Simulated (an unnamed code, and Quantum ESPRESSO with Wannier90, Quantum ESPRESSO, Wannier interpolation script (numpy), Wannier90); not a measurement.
# Do two codes agree on the Hall response of InSb?

Aim: run one cell of InSb through two programs and see how far the Hall conductivities agree.

Method: PBE, plane waves, spinors with spin–orbit coupling; Wannier interpolation on the unnamed code's states, and Quantum ESPRESSO with Wannier90.

### Step 1. Starting point

Symmetry: I-4m2, No. 119, tetragonal system. Conventional cell: a = 5.889 Å, b = 5.889 Å, c = 3.273 Å, α = 90.00°, β = 90.00°, γ = 90.00°. Nearest to In lie 4 Sb at 3.06 Å and 2 In at 3.27 Å. Nearest to Sb lie 4 In at 3.06 Å and 2 Sb at 3.27 Å. Farther neighbours are not listed.

The cell is taken from the Materials Project. The cell comes from a database of computed structures and need not be a phase that has been made.

### Step 2. The state with spin–orbit coupling, the unnamed code

Without spin–orbit coupling the spin Hall conductivity of a non-magnetic crystal vanishes, so the run uses two-component states. It also sets the energy scale for the windows of the Wannier step. A path through the zone is solved too, as a test for the model.

Input file input.yaml:

```yaml
crystal:
  lattice:
    - [-2.94474, 2.94474, 1.636377]
    - [2.94474, -2.94474, 1.636377]
    - [2.94474, 2.94474, -1.636377]
  atoms:
    - { symbol: In, position: [0.25, 0.75, 0.5] }
    - { symbol: Sb, position: [0.0, 0.0, 0.0] }
kpoints:
  mp_grid: { grid: [7, 7, 7] }
  band_path:
    path:
      - [0.0, 0.0, 0.0]
      - [-0.5, 0.5, 0.0]
      - [-0.5, 0.5, 0.5]
      - [0.0, 0.0, 0.0]
      - [-0.3271992055, -0.3271992055, 0.3271992055]
      - [-0.6728007945, 0.3271992055, 0.6728007945]
    npoints: 15
scf:
  occupations: { method: fermi_dirac, width: 0.05 }
  n_extra_bands: 10
  max_iter: 120
hamiltonian:
  xc: pbe
magnetization:
  noncollinear: true
  spin_orbit: true
output:
  write_bands: true
  eigenvalues: true
checkpoint:
  write: ck
```

Launch:

```console
dft run input.yaml --threads 2 --pin off --max-ram 6144MiB --backend cpu --events-out ev --progress --plain --runs-dir out
```

Numbers of over 12 decimals in the logs are rounded to 6 here.

Log:

```text
scf.n_extra_bands = 10 over 28 filled bands (N_el = 28.0): the run solves 38 bands
Engine: dft, aarch64-unknown-linux-gnu
Pseudopotentials: kind: paw_fr
Pseudopotential: In, paw_fr, valence charge 13, recommended cutoff 420 eV (normal), In.paw#standard-fr
Pseudopotential: Sb, paw_fr, valence charge 15, recommended cutoff 420 eV (normal), Sb.paw#standard-fr
Functional definition: PBE
[...]
k-point 0: bands = [... 24 lower, 7.6373, 7.6373, 8.0687, 8.0687, 13.1737, 13.1737, 14.0766, 14.0766, ... 6 higher]
  k-point 1: bands = [... 24 lower, 8.0117, 8.0223, 8.9325, 8.9364, 13.6840, 13.7817, 13.9482, 14.0351, ... 6 higher]
  k-point 2: bands = [... 24 lower, 8.5718, 8.5903, 10.0284, 10.0301, 12.8975, 13.1682, 13.5402, 13.7254, ... 6 higher]
  k-point 39: bands = [... 24 lower, 5.3610, 5.3641, 6.1190, 6.1352, 13.1314, 13.1562, 15.2856, 15.3139, ... 6 higher]
[key lines of the parts left out:]
SCF converged after 8 iterations
Magnetization: |M| = 0.0000 μB,  M = (+0.0000, +0.0000, +0.0000) μB
Free energy (F): -12086.718634 eV
Fermi energy:    9.746010 eV
```

Wall time 21 s (2 threads of Arm Neoverse V2, shared host); peak memory 0.56 GiB.

This step gave:

```yaml
fermi_energy: 9.746 eV
```

The run, held to time reversal, converged; its Fermi energy lies at 9.75 eV on this program's zero.

### Step 3. The Wannier set

Hall sums need up to millions of k-points, far too many to solve directly. Wannier functions carry the Hamiltonian from a coarse mesh to any point. States in the frozen window are kept exactly on the mesh, and the wide outer window gives the s and p orbitals states to project on.

Trial orbitals: In 5s, In 5p, Sb 5s and Sb 5p (16 spinor functions). The windows are counted from the Fermi energy of the run before: outer to 14.2 eV above it, frozen to 3.0 eV.

input.yaml, the sections that differ from step 2:

```yaml
kpoints:
  mp_grid: { grid: [7, 7, 7] }
checkpoint:
  read: ck
output:
  wannier:
    kmesh: [5, 5, 5]
    projections:
      - { species: In, l: s, shell: 5 }
      - { species: In, l: p, shell: 5 }
      - { species: Sb, l: s, shell: 5 }
      - { species: Sb, l: p, shell: 5 }
    seedname: w
    disentanglement: { window: [-1.56, 23.94], frozen_window: [-1.56, 12.7] }
# crystal, scf, hamiltonian, magnetization: as in step 2
```

Log:

```text
[...]
Crystal: 2 atoms, lattice volume = 56.759 Å³
Basis set: ecut = 420 eV, 1125 PW (Γ)
Bands: 38, of which v1, the nominal top of the filled ones, is band 28 counted from 1 (27 counted from 0)
Symmetry: 8 space group operations + 8 with time reversal
[...]
k-points: 40 of 343 (time reversal used)
Projection manifold: j_resolved (fully-relativistic pseudo-atomic orbitals)
[...]
k-point 0: bands = [... 24 lower, 7.6373, 7.6373, 8.0687, 8.0687, 13.1737, 13.1737, 14.0766, 14.0766, ... 6 higher]
  k-point 1: bands = [... 24 lower, 8.0117, 8.0223, 8.9325, 8.9364, 13.6840, 13.7817, 13.9482, 14.0351, ... 6 higher]
  k-point 2: bands = [... 24 lower, 8.5718, 8.5903, 10.0284, 10.0301, 12.8975, 13.1682, 13.5402, 13.7254, ... 6 higher]
  k-point 39: bands = [... 24 lower, 5.3610, 5.3641, 6.1190, 6.1352, 13.1314, 13.1562, 15.2856, 15.3139, ... 6 higher]
[key lines of the parts left out:]
SCF converged after 3 iterations
Magnetization: |M| = 0.0000 μB,  M = (+0.0000, +0.0000, +0.0000) μB
Free energy (F): -12086.718634 eV
Fermi energy:    9.746023 eV
```

Run time: 40 s. Hardware: 2 threads; peak memory 0.83 GiB.

The run warns that some states missed the solver's threshold; the test on the path below shows whether that reached the model.

The run wrote the overlaps, projections and energies for the next step.

### Step 4. Berry-phase sums

Now the model is summed over the zone. Several meshes show the convergence; the finer ones use the symmetry of the state to skip equivalent points.

A script picks the subspace from the projections, lowers the spread by a short descent, and takes spin and orbital operators from the orthonormalised projections. Pairs of states closer than 0.02 eV are damped in the spin and orbital sums (the key broadening serves the optics alone). Meshes are rounded to multiples of the Wannier mesh, and the results are averaged over the point group, which imposes its zeros and equalities. The tops of the windows are set anew from the energies on the Wannier mesh. 

Input file berry.in:

```
seed = w
model = projections
fermi_energy = 9.74601
temperature = 300
threads = 2
electrons = 8
meshes = 30 30 30  65 65 65  95 95 95
reduce_mesh = true
outer_window = -1.56 22.19
frozen_window = -1.56 12.75
subspace_iterations = 15
spread_steps = 150
start = atomic
broadening = 0.2
plane = -0.5 -0.5 -0.0  1 0 0  0 1 0
plane_points = 61
node_window = 0.2
node_mesh = 14
bands_file = bands.tsv
path = 0 0 0  -0.5 0.5 -0  -0.5 0.5 0.5  0 0 0  -0.32719921 -0.32719921 0.32719921  -0.67280079 0.32719921 0.67280079
check_window = 1.5
```

Launch:

```console
python berry.py berry.in
```

Log:

```text
Wannier interpolation of Berry-phase quantities

 bands 54, functions 16, k-points 125 (5 5 5), neighbours 12
 states in the outer window: 22 to 32; frozen: 8 to 12
 subspace: Omega_I = 29.2167 A^2 after 15 iterations; least singular value of the projections 3.64e-01; spread descent 17 steps; share on the trial orbitals 0.9890
 total spread 42.4901 A^2
   n      centre (A)                     spread (A^2)
   1    2.9447    0.0000    0.8182     2.0105
   2    2.9447    0.0000    0.8182     2.0105
   3    2.9447    0.0000    0.8182     3.2066
   4    2.9447    0.0000    0.8182     3.2066
   5    2.9447    0.0000    0.9628     3.3389
   6    2.9447    0.0000    0.9628     3.3389
[...]
sums are averaged over 16 operations of the point group (8 with time reversal)
 Fermi level of the model for 8 electrons at 300 K: 9.7948 eV (+49 meV from the typed one)

 bands on the path within 1.5 eV of the Fermi level: miss against the run's own, r.m.s. 35.1 meV, largest 143 meV (324 levels)
 model ready after 6 s

 anomalous Hall conductivity at the Fermi level (S/cm)
   mesh            T = 0: yz          zx          xy    |  T: yz          zx          xy       seconds   points summed
   30   30   30          0.0         0.0         0.0  |         0.0         0.0         0.0       5.5     27000
   65   65   65          0.0         0.0         0.0  |         0.0         0.0         0.0       4.9     24500
   95   95   95          0.0         0.0         0.0  |         0.0         0.0         0.0      13.6     68750
 mesh 30 30 30: spin Hall z:xy x:yz y:zx     635.0     180.7     480.8; orbital   -1287.6    1070.5     -75.1; Nernst   0.000   0.000   0.000
 mesh 65 65 65: spin Hall z:xy x:yz y:zx     653.4     177.9     494.6; orbital   -1292.4    1104.4     -83.8; Nernst   0.000   0.000   0.000
 mesh 95 95 95: spin Hall z:xy x:yz y:zx     665.1     170.0     521.4; orbital   -1291.0    1106.9     -76.6; Nernst   0.000   0.000   0.000
 largest part removed by the averaging on the shifted mesh 30 30 30 (noise of model and mesh): ahc 1, shc 11, ohc 3

 at the Fermi level, T = 300 K: states below 8.000, density of states 0.839 /eV a cell
[...]
plasma energies xx yy zz (eV):    7.504    7.504    8.158
[...]
spin Hall conductivity ((hbar/e) S/cm); rows current, columns field
   x         0.0        0.0        0.0
             0.0        0.0      170.0
             0.0     -521.4        0.0
   y         0.0        0.0     -170.0
             0.0        0.0        0.0
           521.4        0.0        0.0
   z         0.0      665.1        0.0
          -665.1        0.0        0.0
             0.0        0.0        0.0
 orbital (atom-centred) Hall conductivity ((hbar/e) S/cm); rows current, columns field
   x         0.0        0.0        0.0
             0.0        0.0     1106.9
             0.0       76.6        0.0
   y         0.0        0.0    -1106.9
             0.0        0.0        0.0
           -76.6        0.0        0.0
   z         0.0    -1291.0        0.0
          1291.0        0.0        0.0
             0.0        0.0        0.0
 Berry curvature dipole D_ab:   0.0000   0.0697   0.0000   0.0697   0.0000   0.0000   0.0000   0.0000   0.0000

[...]
curvature map on 61 x 61 points: largest |Omega| x y z (A^2)      185.4      185.4      146.4

 touching points of neighbouring bands within 0.2 eV: 5 found (1 s; the search isn't exhaustive)
    k (fractional)              lower band  E-EF (eV)  Chern number
   0.2210  -0.2838   0.0314        7       0.041 line or unresolved
  -0.2838   0.2210   0.0314        7       0.041 line or unresolved
  -0.0314  -0.0314  -0.2210        7       0.041 line or unresolved
   0.3495   0.0229  -0.3495        9      -0.008 line or unresolved
   0.0229   0.3495  -0.3495        9      -0.008 line or unresolved

 done after 32 s
```

The job ended after 33 s (2 threads; peak memory 0.37 GiB; 60 s of CPU time).

Counting electrons on the dense mesh moves the Fermi energy by +49 meV from the typed one; the mesh and smearing of the self-consistent run and the miss of the model all enter. All sums of the script use the moved value.

The model follows the run's bands within 1.5 eV of the Fermi energy to 35 meV r.m.s. and 143 meV at worst, inside the 50 and 400 meV that were set as limits.

On the meshes from coarse to fine the spin Hall component z:xy at 300 K reads 635, 653 and 665 (hbar/e) S/cm. The last step changes it by about 2 %, in the same direction as the step before and not much less, so it is still drifting.

T = 300 K, mesh [95, 95, 95]. Spin Hall conductivity against shift of the Fermi energy, zero at the neutral filling; values in (hbar/e) S/cm:

```csv
shift of the Fermi energy (eV),z:xy,x:yz,y:zx
-1.50,797,-3.1,180
-1.35,856,130,287
-1.20,984,191,409
-1.05,946,145,381
-0.95,925,153,362
-0.80,818,152,382
-0.65,768,162,376
-0.50,764,178,397
-0.35,720,220,477
-0.20,690,205,517
-0.05,674,179,512
0.00,665,170,521
0.05,660,169,512
0.20,633,165,526
0.35,570,218,579
0.50,406,257,602
0.65,199,251,607
0.80,98.2,230,560
0.95,83.1,235,527
1.05,95.3,250,527
1.20,113,267,543
1.35,259,240,456
1.50,393,107,243
```

### Step 5. The state with spin–orbit coupling, Quantum ESPRESSO

The second program starts from the same cell.

Input file scf.in:

```
&control
  calculation = 'scf', prefix = 'w', outdir = './tmp', pseudo_dir = './pseudo'
/
&system
  ibrav = 0, nat = 2, ntyp = 2
  ecutwfc = 68
  occupations = 'smearing', smearing = 'fd', degauss = 0.003675
  nbnd = 39
  noncolin = .true., lspinorb = .true.
/
&electrons
  conv_thr = 1e-09, mixing_beta = 0.4, mixing_mode = 'plain', electron_maxstep = 100
/
CELL_PARAMETERS angstrom
 -2.94474000 2.94474000 1.63637700
 2.94474000 -2.94474000 1.63637700
 2.94474000 2.94474000 -1.63637700
ATOMIC_SPECIES
 In 1.0 In.upf
 Sb 1.0 Sb.upf
ATOMIC_POSITIONS crystal
 In 0.25000000 0.75000000 0.50000000
 Sb 0.00000000 0.00000000 0.00000000
K_POINTS automatic
 7 7 7 0 0 0
```

Launch:

```console
OMP_NUM_THREADS=1 mpirun -n 2 pw.x -nk 2 -in scf.in > scf.out
```

Log:

```text
[excerpt: banner, timings and solver notes left out]
Program PWSCF v.7.5 starts
     bravais-lattice index     =            0
     lattice parameter (alat)  =       8.4555  a.u.
     unit-cell volume          =     383.0310 (a.u.)^3
     number of atoms/cell      =            2
     number of atomic types    =            2
     number of electrons       =        28.00
     number of Kohn-Sham states=           39
[...]
Called by electrons:
     Called by c_bands:
     Called by *egterg:
     Called by h_psi:
     General routines
     Parallel routines
=------------------------------------------------------------------------------=
   JOB DONE.
=------------------------------------------------------------------------------=
=------------------------------------------------------------------------------=
   JOB DONE.
=------------------------------------------------------------------------------=
[key lines of the parts left out:]
!    total energy              =    -314.69125574 Ry
the Fermi energy is    10.1188 ev
convergence has been achieved in   9 iterations
```

Hardware: 2 MPI ranks.

Numbers from this step:

* Fermi energy: 10.12 eV

The run, held to time reversal, converged; its Fermi energy lies at 10.12 eV on this program's zero.

### Step 6. States on the Wannier mesh

This interface needs every point of a uniform mesh, without symmetry, and many empty states for the outer window.

Input file nscf.in:

```
&control
  calculation = 'nscf', prefix = 'w', outdir = './tmp', pseudo_dir = './pseudo', verbosity = 'low'
/
&system
  ibrav = 0, nat = 2, ntyp = 2
  ecutwfc = 68
  occupations = 'smearing', smearing = 'fd', degauss = 0.003675
  nbnd = 46
  noncolin = .true., lspinorb = .true.
  nosym = .true., noinv = .true.
/
&electrons
  conv_thr = 1e-09, mixing_beta = 0.4, mixing_mode = 'plain', electron_maxstep = 100, diago_full_acc = .true.
/
CELL_PARAMETERS angstrom
 -2.94474000 2.94474000 1.63637700
 2.94474000 -2.94474000 1.63637700
 2.94474000 2.94474000 -1.63637700
ATOMIC_SPECIES
 In 1.0 In.upf
 Sb 1.0 Sb.upf
ATOMIC_POSITIONS crystal
 In 0.25000000 0.75000000 0.50000000
 Sb 0.00000000 0.00000000 0.00000000
K_POINTS crystal
125
 0.0000000000 0.0000000000 0.0000000000 0.00800000
 0.0000000000 0.0000000000 0.2000000000 0.00800000
 0.0000000000 0.0000000000 0.4000000000 0.00800000
 ... (the rest of the uniform mesh)
```

Launch:

```console
OMP_NUM_THREADS=1 mpirun -n 2 pw.x -nk 2 -in nscf.in > nscf.out
```

Log:

```text
[excerpt: banner, timings and solver notes left out]
[banner, memory and clock lines left out]
     bravais-lattice index     =            0
     lattice parameter (alat)  =       8.4555  a.u.
     unit-cell volume          =     383.0310 (a.u.)^3
     number of atoms/cell      =            2
     number of atomic types    =            2
     number of electrons       =        28.00
     number of Kohn-Sham states=           46
     kinetic-energy cutoff     =      68.0000  Ry
     charge density cutoff     =     272.0000  Ry
[...]
Dense  grid:    28985 G-vectors     FFT dimensions: (  45,  45,  45)
     The potential is recalculated from file :
     ./tmp/w.save/charge-density
     Starting wfcs are   36 randomized atomic wfcs +   10 random wfcs
     Band Structure Calculation
     End of band structure calculation
     Number of k-points >= 100: set verbosity='high' to print the bands.
     the Fermi energy is    10.2222 ev
     (compare with:    10.1188 eV, computed in scf)
     XML data file, pseudopotentials, collected wavefunctions
```

### Step 7. The interface to Wannier90

Overlaps between neighbouring points give spreads and the position operator; the spin matrices serve the spin current.

Input file pw2wan.in:

```
&inputpp
  outdir = './tmp', prefix = 'w', seedname = 'w'
  write_mmn = .true., write_amn = .true., write_spn = .true., spn_formatted = .true.
/
```

Launch:

```console
OMP_NUM_THREADS=1 mpirun -n 2 pw2wannier90.x -in pw2wan.in > pw2wannier90.out
```

Log:

```text
[excerpt: banner, timings and solver notes left out]
[banner, memory and clock lines left out]
     Reading nscf_save data
     ./tmp/w.save/
     IMPORTANT: XC functional enforced from input :
     Exchange-correlation= PBE
                           (   1   4   3   4   0   0   0)
     Any further DFT definition will be discarded
     Please, verify this is what you really want
     Reading collected, re-writing distributed wavefunctions
      Spin CASE ( non-collinear )
  Wannier mode is: standalone
  -----------------
  *** Reading nnkp
  -----------------
[...]
0.658123    0.000000    0.182858  1  1  1    1.000000
[... cut ...]
  *** Compute  A projections
  Number of local k points =      125
  AMN calculated
  ---------------
  *** Compute  M
  ---------------
  Number of local k points =      125
  MMN calculated
  ------------------
  *** Compute  Spin
  ------------------
  Number of local k points =      125
  SPIN calculated
  *** Orbital terms are not computed
  *** SHC terms are not computed
  ----------------
  *** Write bands
  ----------------
  *** Plot info is not printed
  *** Parity info is not printed
  ------------
  *** Stop pp
  ------------
     Internal routines:
     Internal routines:
```

### Step 8. Wannier90

The subspace is chosen for smoothness across the zone with the frozen states kept; with no localisation steps the functions are the projections of the trial orbitals on that subspace.

Input file w.win:

```
num_wann = 16
num_bands = 26
exclude_bands = 1-20
dis_win_max = 21.05
dis_froz_max = 13.12
dis_num_iter = 100
dis_conv_tol = 1e-7
dis_mix_ratio = 0.8
num_iter = 0
conv_tol = 1e-6
conv_window = 4
num_print_cycles = 50
guiding_centres = true
spinors = true
spn_formatted = true
write_u_matrices = true
begin projections
f=0.250000,0.750000,0.500000:s;p
f=0.000000,0.000000,0.000000:s;p
end projections
begin unit_cell_cart
ang
 -2.94474000 2.94474000 1.63637700
 2.94474000 -2.94474000 1.63637700
 2.94474000 2.94474000 -1.63637700
end unit_cell_cart
begin atoms_frac
In 0.25000000 0.75000000 0.50000000
Sb 0.00000000 0.00000000 0.00000000
end atoms_frac
mp_grid = 5 5 5
begin kpoints
 0.0000000000 0.0000000000 0.0000000000
 0.0000000000 0.0000000000 0.2000000000
 0.0000000000 0.0000000000 0.4000000000
 ... (the rest of the uniform mesh)
end kpoints
```

Launch:

```console
OMP_NUM_THREADS=1 mpirun -n 2 wannier90.x w > wannier90.out
```

Log:

```text
[excerpt: banners, tables of k-points and intermediate centres left out]
                                    SYSTEM
                                    ------
                              Lattice Vectors (Ang)
                    a_1    -2.944740   2.944740   1.636377
                    a_2     2.944740  -2.944740   1.636377
                    a_3     2.944740   2.944740  -1.636377
                   Unit Cell Volume:      56.75933  (Ang^3)
                        Reciprocal-Space Vectors (Ang^-1)
                    b_1     0.000000   1.066849   1.919846
[...]
 All done: wannier90 exiting
```

Numbers from this step:

```yaml
gauge_invariant_spread: 30.81 Å²
diagonal_spread: 0.1716 Å²
off_diagonal_spread: 14.56 Å²
total_spread: 45.54 Å²
```

Interpolated by postw90 (geninterp) along a path through the zone, the model misses the run's bands near the Fermi energy by 39 meV r.m.s. (102 meV at most).

[end of part 1 of 2]

[Logs and program files are shortened in this print: banners, set-up blocks, solver, clock and traceback lines can be left out without a mark of their own.]

[Logs are printed without paths, hosts, clocks, repeated set-up lines and the standing remarks that a program may print on its own settings, such as how far it seeks lower states.]

[Hosts, paths, dates, database ids (printed as entryN), source tags and the programs' standing remarks are cut or masked in the printed files.]

[Where a cell is said to come from a database of computed structures, the database is the Materials Project.]

[Lattice constants of own cells that a recipe calls measured were typed without a cited source.]
